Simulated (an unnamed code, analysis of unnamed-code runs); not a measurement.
# Migration in LaScO3 (Pnma): V_O hop (2.9 Å), charge +2, part 3 of 4

How high is the barrier when O changes place in LaScO3 (Pnma)? The case: V_O hop (2.9 Å), charge +2, in a cell of 40 host atoms with 1 O taken out.

unnamed code; plane-wave PAW DFT, PBE; nudged elastic band between two relaxed defect structures at fixed charge in a uniform background.

So far: Set-up; Relaxation of the start point, charge +2; Relaxation of the end point, charge +2.

## Step 4: Nudged elastic band, charge +2

3 movable images are laid between the ends on a pair-potential path, which keeps atoms from colliding in the first guess. Each image feels the true force across the path and a spring force along it. The highest image is set to climb to the top of the path.

This step: plane-wave PAW DFT, PBE; nudged elastic band between two relaxed defect structures at fixed charge in a uniform background.

qp2.neb/input.yaml reads:

```yaml
crystal:
  lattice:
    - [0.0, 8.14383348, 5.69789441]
    - [5.83496955, 0.0, 5.69789441]
    - [5.83496955, 8.14383348, 0.0]
  atoms:
    - { symbol: La, position: [0.15080196, 0.86371263, 0.09907824] }
    - { symbol: La, position: [0.67215622, 0.36677683, 0.57774858] }
    - { symbol: La, position: [0.35960222, 0.15069681, 0.38287912] }
    - { symbol: La, position: [0.86668622, 0.64333323, 0.89022328] }
    - { symbol: La, position: [0.12957019, 0.35346982, 0.12034469] }
    - { symbol: La, position: [0.64306933, 0.84450831, 0.60693813] }
    - { symbol: La, position: [0.35185906, 0.62660619, 0.41567784] }
    - { symbol: La, position: [0.83461887, 0.14387316, 0.89813674] }
    - { symbol: Sc, position: [0.24976148, 0.75115401, 0.75406535] }
    - { symbol: Sc, position: [0.75176768, 0.24559268, 0.24864298] }
    - { symbol: Sc, position: [0.23019004, 0.25076746, 0.74674287] }
    - { symbol: Sc, position: [0.75373269, 0.75416256, 0.24685222] }
    - { symbol: Sc, position: [0.00326749, 0.50498535, 0.49606179] }
    - { symbol: Sc, position: [0.50349695, -0.02256346, 0.01953567] }
    - { symbol: Sc, position: [0.00153178, -0.00389265, 0.49787697] }
    - { symbol: Sc, position: [0.49594512, 0.50486298, 4.128e-05] }
    - { symbol: O, position: [0.30148455, 0.59435481, 0.94841324] }
    - { symbol: O, position: [0.81563214, 0.08463535, 0.43447501] }
    - { symbol: O, position: [0.08776895, 0.30516633, 0.65900357] }
    - { symbol: O, position: [0.59063273, 0.80223792, 0.16262058] }
    - { symbol: O, position: [0.91021282, 0.68749728, 0.33964804] }
    - { symbol: O, position: [0.19415371, 0.90764892, 0.55453644] }
    - { symbol: O, position: [0.6950891, 0.40612225, 0.05608837] }
    - { symbol: O, position: [0.18633459, 0.5169492, 0.77260983] }
    - { symbol: O, position: [0.67906922, 0.03026478, 0.26092106] }
    - { symbol: O, position: [0.04345671, 0.186461, 0.02680469] }
    - { symbol: O, position: [0.52755262, 0.67934068, 0.52709827] }
    - { symbol: O, position: [0.2851981, 0.50586381, 0.28443715] }
    - { symbol: O, position: [0.75602827, 0.03565483, 0.76956259] }
    - { symbol: O, position: [0.01136008, 0.27967661, 0.43257695] }
    - { symbol: O, position: [0.50650573, 0.78625559, 0.93075669] }
    - { symbol: O, position: [0.31955785, 0.97354951, 0.74309867] }
    - { symbol: O, position: [0.81786331, 0.47347162, 0.23796977] }
    - { symbol: O, position: [0.48084236, 0.31160915, 0.49493825] }
    - { symbol: O, position: [0.96560858, 0.82562587, 0.96518032] }
    - { symbol: O, position: [0.22324339, 1.00776342, 0.20584338] }
    - { symbol: O, position: [0.7230521, 0.4850246, 0.72190478] }
    - { symbol: O, position: [0.47811424, 0.22629835, 0.06216091] }
    - { symbol: O, position: [0.99034221, 0.72025058, 0.56971806] }
total_charge: 2
basis:
  ecutwfc: 420
  xc_grid: 2
hamiltonian:
  xc: pbe
kpoints:
  mp_grid: { grid: [1, 1, 1], shift: [0.25, 0.25, 0.25] }
scf:
  occupations: { method: fixed }
  max_iter: 80
output:
  forces: true
neb:
  images: 3
  f_tol: 0.03
  climbing: true
  initial_path: idpp
  max_iterations: 45
  order_check: false
  final_atoms:
    - { symbol: La, position: [0.14587983, 0.85207494, 0.08422446] }
    - { symbol: La, position: [0.64361735, 0.36547234, 0.60178732] }
[... 2 atom lines left out ...]
    - { symbol: La, position: [0.13548655, 0.37388272, 0.1050875] }
[... 5 atom lines left out ...]
    - { symbol: Sc, position: [0.24929868, 0.24548811, 0.75612252] }
[... 2 atom lines left out ...]
    - { symbol: Sc, position: [0.52097655, 0.00288798, -0.01610299] }
    - { symbol: Sc, position: [-0.01904274, 0.00034629, 0.52759092] }
[... 4 atom lines left out ...]
    - { symbol: O, position: [0.58520831, 0.80936182, 0.15889036] }
[... 5 atom lines left out ...]
    - { symbol: O, position: [0.02027345, 0.16819775, 0.02711311] }
[... 2 atom lines left out ...]
    - { symbol: O, position: [0.77940732, 0.02058731, 0.78292929] }
[... 1 atom line left out ...]
    - { symbol: O, position: [0.50013168, 0.78483547, 0.94070289] }
    - { symbol: O, position: [0.32326888, 0.97519198, 0.72334233] }
[... 3 atom lines left out ...]
    - { symbol: O, position: [0.38924407, 1.18675494, -0.13264032] }
[... 1 atom line left out ...]
    - { symbol: O, position: [0.46670101, 0.22315089, 0.07890605] }
    - { symbol: O, position: [0.98836371, 0.72822453, 0.56228188] }
```

Started as:

```sh
$ dft run input.yaml --threads 4 --pin off --max-ram 7536MiB --backend cpu --events-out ev --progress --plain --runs-dir out
```

Numbers of over 12 decimals in the logs are rounded to 6 here.

The program printed:

```text
[...]
Warning: neb: disabling space-group detection — the band's intermediate images generally break the endpoint symmetry, so the full k-mesh is solved, and no spatial operation symmetrises the density, except that a semilocal band can use its path's symmetry [...]
[...]
parallel-image band execution: 3 concurrent image workers
NEB image 0
Crystal: 39 atoms, lattice volume = 541.517 Å³
Basis set: ecut = 420 eV, 10651 PW (Γ), exchange–correlation on 144×120×144 points (8 copies of the dense FFT grid, shifted against one another)
Bands: 195, of which v1, the nominal top of the filled ones, is band 156 counted from 1 (155 counted from 0)
Symmetry: 1 space group operations
k-points: 1
[...]
SCF iter   1: F=—  HF=-80240.627787 eV  |F-HF|=—  |Δ(HF+E_count)|=         —  Δρ=1.42e-2  dr2=1.49e0  ethr=1.77e-3  ⟨swp⟩=6.0  Hψ=663  notcnv=0  defer=37
[...]
SCF iter  10: F=-80240.250272 eV  HF=-80240.250272 eV  |F-HF|=7.67e-8  |Δ(HF+E_count)|=   5.41e-8  Δρ=2.64e-6  dr2=4.06e-8  ethr=3.21e-11  ⟨swp⟩=4.0  Hψ=773  notcnv=0
SCF 1 converged in 10 iterations: F = -80240.250272 eV  dr2 = 4.06e-8
[...]
NSCF: frozen V_eff on 1 k-points
NEB image 4
SCF iter   1: F=—  HF=-80240.556883 eV  |F-HF|=—  |Δ(HF+E_count)|=         —  Δρ=1.45e-2  dr2=1.69e0  ethr=1.77e-3  ⟨swp⟩=5.0  Hψ=682  notcnv=0  defer=36
[...]
SCF iter  10: F=-80240.125182 eV  HF=-80240.125182 eV  |F-HF|=1.74e-7  |Δ(HF+E_count)|=   8.64e-7  Δρ=4.07e-6  dr2=9.64e-8  ethr=3.21e-11  ⟨swp⟩=4.0  Hψ=770  notcnv=0
SCF 2 converged in 10 iterations: F = -80240.125182 eV  dr2 = 9.64e-8
[...]
NEB end point (image 0): max|allowed force component| = 1.219e-2 eV/Å (the criterion of neb.relax_end_points is 1.000e-2)
NEB end point (image 4): max|allowed force component| = 7.129e-3 eV/Å (the criterion of neb.relax_end_points is 1.000e-2)
NEB image 1
SCF iter   1: F=—  HF=-80239.671786 eV  |F-HF|=—  |Δ(HF+E_count)|=         —  Δρ=1.40e-2  dr2=1.32e0  ethr=1.77e-3  ⟨swp⟩=6.0  Hψ=680  notcnv=0  defer=37
[...]
SCF iter  10: F=-80239.338122 eV  HF=-80239.338122 eV  |F-HF|=1.05e-7  |Δ(HF+E_count)|=   1.07e-7  Δρ=3.56e-6  dr2=8.38e-8  ethr=3.21e-11  ⟨swp⟩=4.0  Hψ=924  notcnv=0
SCF 3 converged in 10 iterations: F = -80239.338122 eV  dr2 = 8.38e-8
NEB image 2
SCF iter   1: F=—  HF=-80238.791640 eV  |F-HF|=—  |Δ(HF+E_count)|=         —  Δρ=1.40e-2  dr2=1.19e0  ethr=1.77e-3  ⟨swp⟩=5.0  Hψ=680  notcnv=0  defer=36
[...]
SCF iter  10: F=-80238.488609 eV  HF=-80238.488609 eV  |F-HF|=8.82e-8  |Δ(HF+E_count)|=   2.30e-7  Δρ=3.67e-6  dr2=8.98e-8  ethr=3.21e-11  ⟨swp⟩=3.0  Hψ=811  notcnv=0
SCF 4 converged in 10 iterations: F = -80238.488609 eV  dr2 = 8.98e-8
NEB image 3
SCF iter   1: F=—  HF=-80239.495358 eV  |F-HF|=—  |Δ(HF+E_count)|=         —  Δρ=1.42e-2  dr2=1.38e0  ethr=1.77e-3  ⟨swp⟩=5.0  Hψ=680  notcnv=0  defer=37
[...]
SCF iter  10: F=-80239.145021 eV  HF=-80239.145021 eV  |F-HF|=7.09e-8  |Δ(HF+E_count)|=   6.25e-7  Δρ=3.45e-6  dr2=7.34e-8  ethr=3.21e-11  ⟨swp⟩=3.0  Hψ=828  notcnv=0
SCF 5 converged in 10 iterations: F = -80239.145021 eV  dr2 = 7.34e-8
NEB iter   1: max|band force component| = 1.922e0 eV/Å  barrier→ = 1.7617 eV  barrier← = 1.6366 eV  Δτ_max = 0.1974 Å  (50 SCF iters)
NEB image 1
[...]
iter 1 solved again at ethr=3.18e-4 eV; its pass at ethr=3.10e-3 eV (dr2=9.93e-1 eV) is discarded
[...]
SCF iter  10: F=-80239.452535 eV  HF=-80239.452535 eV  |F-HF|=3.94e-8  |Δ(HF+E_count)|=   2.59e-8  Δρ=2.33e-6  dr2=3.52e-8  ethr=3.21e-11  ⟨swp⟩=3.0  Hψ=657  notcnv=0
SCF 6 converged in 10 iterations: F = -80239.452535 eV  dr2 = 3.52e-8
NEB image 2
[...]
SCF iter  10: F=-80239.005452 eV  HF=-80239.005452 eV  |F-HF|=2.99e-8  |Δ(HF+E_count)|=   1.72e-8  Δρ=2.84e-6  dr2=4.49e-8  ethr=3.21e-11  ⟨swp⟩=3.0  Hψ=774  notcnv=0
SCF 7 converged in 10 iterations: F = -80239.005452 eV  dr2 = 4.49e-8
NEB image 3
[...]
SCF iter  10: F=-80239.490838 eV  HF=-80239.490838 eV  |F-HF|=2.51e-8  |Δ(HF+E_count)|=   1.46e-8  Δρ=2.18e-6  dr2=3.05e-8  ethr=3.21e-11  ⟨swp⟩=3.0  Hψ=657  notcnv=0
SCF 8 converged in 10 iterations: F = -80239.490838 eV  dr2 = 3.05e-8
NEB iter   2: max|band force component| = 1.305e0 eV/Å  barrier→ = 1.2448 eV  barrier← = 1.1197 eV  Δτ_max = 0.1406 Å  (30 SCF iters)
NEB image 1
[...]
SCF iter   9: F=-80239.822923 eV  HF=-80239.822923 eV  |F-HF|=2.23e-8  |Δ(HF+E_count)|=   1.36e-7  Δρ=3.56e-6  dr2=6.59e-8  ethr=3.21e-11  ⟨swp⟩=4.0  Hψ=665  notcnv=0
SCF 9 converged in 9 iterations: F = -80239.822923 eV  dr2 = 6.59e-8
NEB image 2
[...]
SCF iter   9: F=-80239.497524 eV  HF=-80239.497524 eV  |F-HF|=2.62e-10  |Δ(HF+E_count)|=   1.60e-7  Δρ=2.98e-6  dr2=5.09e-8  ethr=3.21e-11  ⟨swp⟩=4.0  Hψ=666  notcnv=0
SCF 10 converged in 9 iterations: F = -80239.497524 eV  dr2 = 5.09e-8
NEB image 3
[...]
SCF iter   9: F=-80239.832136 eV  HF=-80239.832136 eV  |F-HF|=3.14e-8  |Δ(HF+E_count)|=   8.73e-8  Δρ=3.57e-6  dr2=6.42e-8  ethr=3.21e-11  ⟨swp⟩=4.0  Hψ=651  notcnv=0
SCF 11 converged in 9 iterations: F = -80239.832136 eV  dr2 = 6.42e-8
NEB iter   3: max|band force component| = 7.639e-1 eV/Å  barrier→ = 0.7527 eV  barrier← = 0.6277 eV  Δτ_max = 0.0391 Å  (27 SCF iters)
[... from here on, the SCF cycles and remarks between the steps are left out ...]
NEB iter   4: max|band force component| = 3.327e-1 eV/Å  barrier→ = 0.6295 eV  barrier← = 0.5044 eV  CI = image 2  Δτ_max = 0.1074 Å  (24 SCF iters)
NEB iter   5: max|band force component| = 3.675e-1 eV/Å  barrier→ = 0.5882 eV  barrier← = 0.4631 eV  CI = image 2  Δτ_max = 0.0500 Å  (24 SCF iters)
NEB iter   6: max|band force component| = 1.075e-1 eV/Å  barrier→ = 0.5718 eV  barrier← = 0.4467 eV  CI = image 2  Δτ_max = 0.0542 Å  (24 SCF iters)
NEB iter   7: max|band force component| = 1.395e-1 eV/Å  barrier→ = 0.5625 eV  barrier← = 0.4374 eV  CI = image 2  Δτ_max = 0.0271 Å  (22 SCF iters)
NEB iter   8: max|band force component| = 7.295e-2 eV/Å  barrier→ = 0.5596 eV  barrier← = 0.4345 eV  CI = image 2  Δτ_max = 0.0192 Å  (21 SCF iters)
NEB iter   9: max|band force component| = 6.709e-2 eV/Å  barrier→ = 0.5581 eV  barrier← = 0.4330 eV  CI = image 2  Δτ_max = 0.0123 Å  (21 SCF iters)
NEB iter  10: max|band force component| = 3.186e-2 eV/Å  barrier→ = 0.5575 eV  barrier← = 0.4324 eV  CI = image 2  Δτ_max = 0.0271 Å  (21 SCF iters)
NEB iter  11: max|band force component| = 6.221e-2 eV/Å  barrier→ = 0.5572 eV  barrier← = 0.4321 eV  CI = image 2  Δτ_max = 0.0107 Å  (17 SCF iters)
NEB image 1
[...]
SCF iter   5: F=-80239.953451 eV  HF=-80239.953451 eV  |F-HF|=4.37e-11  |Δ(HF+E_count)|=   4.83e-8  Δρ=1.98e-6  dr2=1.85e-8  ethr=3.21e-11  ⟨swp⟩=4.0  Hψ=651  notcnv=0
SCF 36 converged in 5 iterations: F = -80239.953451 eV  dr2 = 1.85e-8
NEB image 2
[...]
SCF iter   5: F=-80239.693178 eV  HF=-80239.693178 eV  |F-HF|=1.69e-9  |Δ(HF+E_count)|=   9.77e-8  Δρ=3.10e-6  dr2=5.19e-8  ethr=3.21e-11  ⟨swp⟩=4.0  Hψ=666  notcnv=0
SCF 37 converged in 5 iterations: F = -80239.693178 eV  dr2 = 5.19e-8
NEB image 3
[...]
SCF iter   7: F=-80240.007287 eV  HF=-80240.007287 eV  |F-HF|=1.45e-8  |Δ(HF+E_count)|=   1.73e-8  Δρ=1.75e-6  dr2=1.40e-8  ethr=3.21e-11  ⟨swp⟩=2.0  Hψ=618  notcnv=0
SCF 38 converged in 7 iterations: F = -80240.007287 eV  dr2 = 1.40e-8
NEB image 1
[...]
NEB image 3
[...]
NEB image 2
[...]
the band table was solved once a step of the walk had ended and its energy, with any forces and stress, was formed, with the checks that follow a solve (984 applications of the Hamiltonian). They found nothing against the state; [...]
NEB iter  12: max|band force component| = 2.083e-2 eV/Å  barrier→ = 0.5571 eV  barrier← = 0.4320 eV  CI = image 2  Δτ_max = 0.0000 Å  (17 SCF iters)
SCF converged after 5 iterations
Free energy (F): -80239.693178 eV
[...]
Internal energy: -80239.693178 eV  (E = F + TS)
E sigma→0 (E₀):  -80239.693178 eV
Fermi energy:    9.558642 eV
[...]
--- Forces (eV/Å), atoms counted from 1 ---
  atom   1  La     0.00062822    -0.00282672     0.00474648
  atom   2  La     0.00249786    -0.00566203     0.00122379
  [... 2 atoms left out ...]
  atom   5  La     0.00369519    -0.00835221     0.00473227
  [... 5 atoms left out ...]
  atom  11  Sc    -0.00177488    -0.00019651     0.00818724
  [... 2 atoms left out ...]
  atom  14  Sc    -0.00619227    -0.00016486    -0.00400622
  [... 11 atoms left out ...]
  atom  26  O      0.00105431     0.00144503    -0.00489318
  [... 2 atoms left out ...]
  atom  29  O     -0.00078017    -0.00195792     0.00142778
  [... 1 atom left out ...]
  atom  31  O      0.00804571     0.00075554    -0.00128007
  atom  32  O     -0.00098653     0.00333953    -0.00452628
  [... 3 atoms left out ...]
  atom  36  O     -0.00251910    -0.00008866     0.00060884
  [... 1 atom left out ...]
  atom  38  O      0.00091505    -0.00108212    -0.00064544
  [... 1 atom left out ...]
  max |Σ_I F_I| component: 6.43e-5 eV/Å
--- Band table (eV) ---
[...]
this run last wrote the band of iteration 12 to <dir>
--- NEB band (5 images, 12 band iterations, 298 SCF iterations) ---
  forward barrier  = 0.557094 eV
  backward barrier = 0.432004 eV
  climbing image's point = of an order that was not read
  energies are F+E_penalty+E_count in eV, relative to image 0
  image     s (Å)  Δ vs image 0  max|band force component| (eV/Å)
      0    0.0000      0.000000                                 —
      1    0.7247      0.296820                          8.467e-3
  *   2    1.4494      0.557094                          9.816e-3
      3    2.4063      0.242985                          2.083e-2
      4    3.3632      0.125090                                 —
  climbing-image geometry (image 2):
  cell:  # Å, volume = 541.5167 Å³
    - [0.0, 8.14383348, 5.69789441]
    - [5.83496955, 0.0, 5.69789441]
    - [5.83496955, 8.14383348, 0.0]
  atoms:
    - { symbol: La, position: [0.144454, 0.867439, 0.091278] }
    - { symbol: La, position: [0.673237, 0.372837, 0.575264] }
    - { symbol: La, position: [0.357954, 0.153725, 0.384890] }
    - { symbol: La, position: [0.857799, 0.642453, 0.897060] }
    - { symbol: La, position: [0.131488, 0.378708, 0.115103] }
    - { symbol: La, position: [0.644411, 0.843801, 0.603437] }
    - { symbol: La, position: [0.355433, 0.615387, 0.416479] }
    - { symbol: La, position: [0.840555, 0.152996, 0.905601] }
    - { symbol: Sc, position: [0.250033, 0.755156, 0.746903] }
    - { symbol: Sc, position: [0.750328, 0.243367, 0.253826] }
    - { symbol: Sc, position: [0.229302, 0.247325, 0.758380] }
    - { symbol: Sc, position: [0.744903, 0.757985, 0.247205] }
    - { symbol: Sc, position: [0.005423, 0.507096, 0.495245] }
    - { symbol: Sc, position: [0.513818, -0.008650, 0.001087] }
    - { symbol: Sc, position: [-0.011979, -0.000415, 0.516730] }
    - { symbol: Sc, position: [0.500211, 0.509185, -0.001423] }
    - { symbol: O, position: [0.311795, 0.607706, 0.936444] }
    - { symbol: O, position: [0.834523, 0.080100, 0.421351] }
    - { symbol: O, position: [0.099744, 0.314944, 0.650965] }
    - { symbol: O, position: [0.579841, 0.807543, 0.167097] }
    - { symbol: O, position: [0.907912, 0.678297, 0.339304] }
    - { symbol: O, position: [0.204007, 0.902631, 0.541051] }
    - { symbol: O, position: [0.680076, 0.410580, 0.071898] }
    - { symbol: O, position: [0.179086, 0.510898, 0.788395] }
    - { symbol: O, position: [0.666550, 0.023519, 0.281186] }
    - { symbol: O, position: [0.001062, 0.167475, 0.014730] }
    - { symbol: O, position: [0.526779, 0.671080, 0.528918] }
    - { symbol: O, position: [0.282110, 0.519621, 0.276336] }
    - { symbol: O, position: [0.769098, 0.033728, 0.767979] }
    - { symbol: O, position: [0.027874, 0.271047, 0.426109] }
    - { symbol: O, position: [0.540143, 0.777302, 0.914227] }
    - { symbol: O, position: [0.322544, 0.973932, 0.733008] }
    - { symbol: O, position: [0.815895, 0.474933, 0.232433] }
    - { symbol: O, position: [0.484156, 0.309170, 0.505360] }
    - { symbol: O, position: [0.966922, 0.824001, 0.968357] }
    - { symbol: O, position: [0.264384, 1.083766, 0.066657] }
    - { symbol: O, position: [0.729778, 0.478523, 0.720321] }
    - { symbol: O, position: [0.485650, 0.226703, 0.064982] }
    - { symbol: O, position: [0.994694, 0.723543, 0.563966] }
```

It took 4.1 min on 4 threads of Arm Neoverse V1, shared host; peak memory 2.5 GiB; 13 min of CPU time.

The path, image by image:

```
image  path (Å)  energy (eV)     O36: x, y, z (Å)
    0     0.000       0.0000  7.081, 3.494, 7.014
    1     0.725       0.2968  6.958, 3.137, 7.300
    2     1.449       0.5571  6.713, 2.696, 7.682
    3     2.406       0.2430  6.351, 2.183, 8.318
    4     3.363       0.1251  6.151, 2.090, 8.980
```

Numbers from this step:

- free energy: -80239.6932 eV
- barrier forward: 0.5571 eV
- barrier backward: 0.4320 eV
- end less start: 0.1251 eV
- hop length: 2.589 Å

Track of the atom that was set to move:

```
image  x (Å)  y (Å)  z (Å)  nearest neighbour  distance (Å)
    0  7.081  3.494  7.014                 Sc         2.052
    1  6.958  3.137    7.3                 Sc         2.002
    2  6.713  2.696  7.682                 Sc         1.973
    3  6.351  2.183  8.318                 Sc         2.044
    4  6.151   2.09   8.98                 Sc         2.081
```

The band met its tolerance of 0.03 eV/Å after 12 iterations, with image 2 on top (the start counts as 0). O36, which moves farthest between the ends, has 2 Sc at 2.05 to 2.18 Å nearest at the start and 1 Sc at 1.97 Å at the top.

[end of part 3 of 4]

[Logs are printed without paths, hosts, clocks, repeated set-up lines and the standing remarks that a program may print on its own settings, such as how far it seeks lower states.]

[Hosts, paths, dates, database ids (printed as entryN), source tags and the programs' standing remarks are cut or masked in the printed files.]
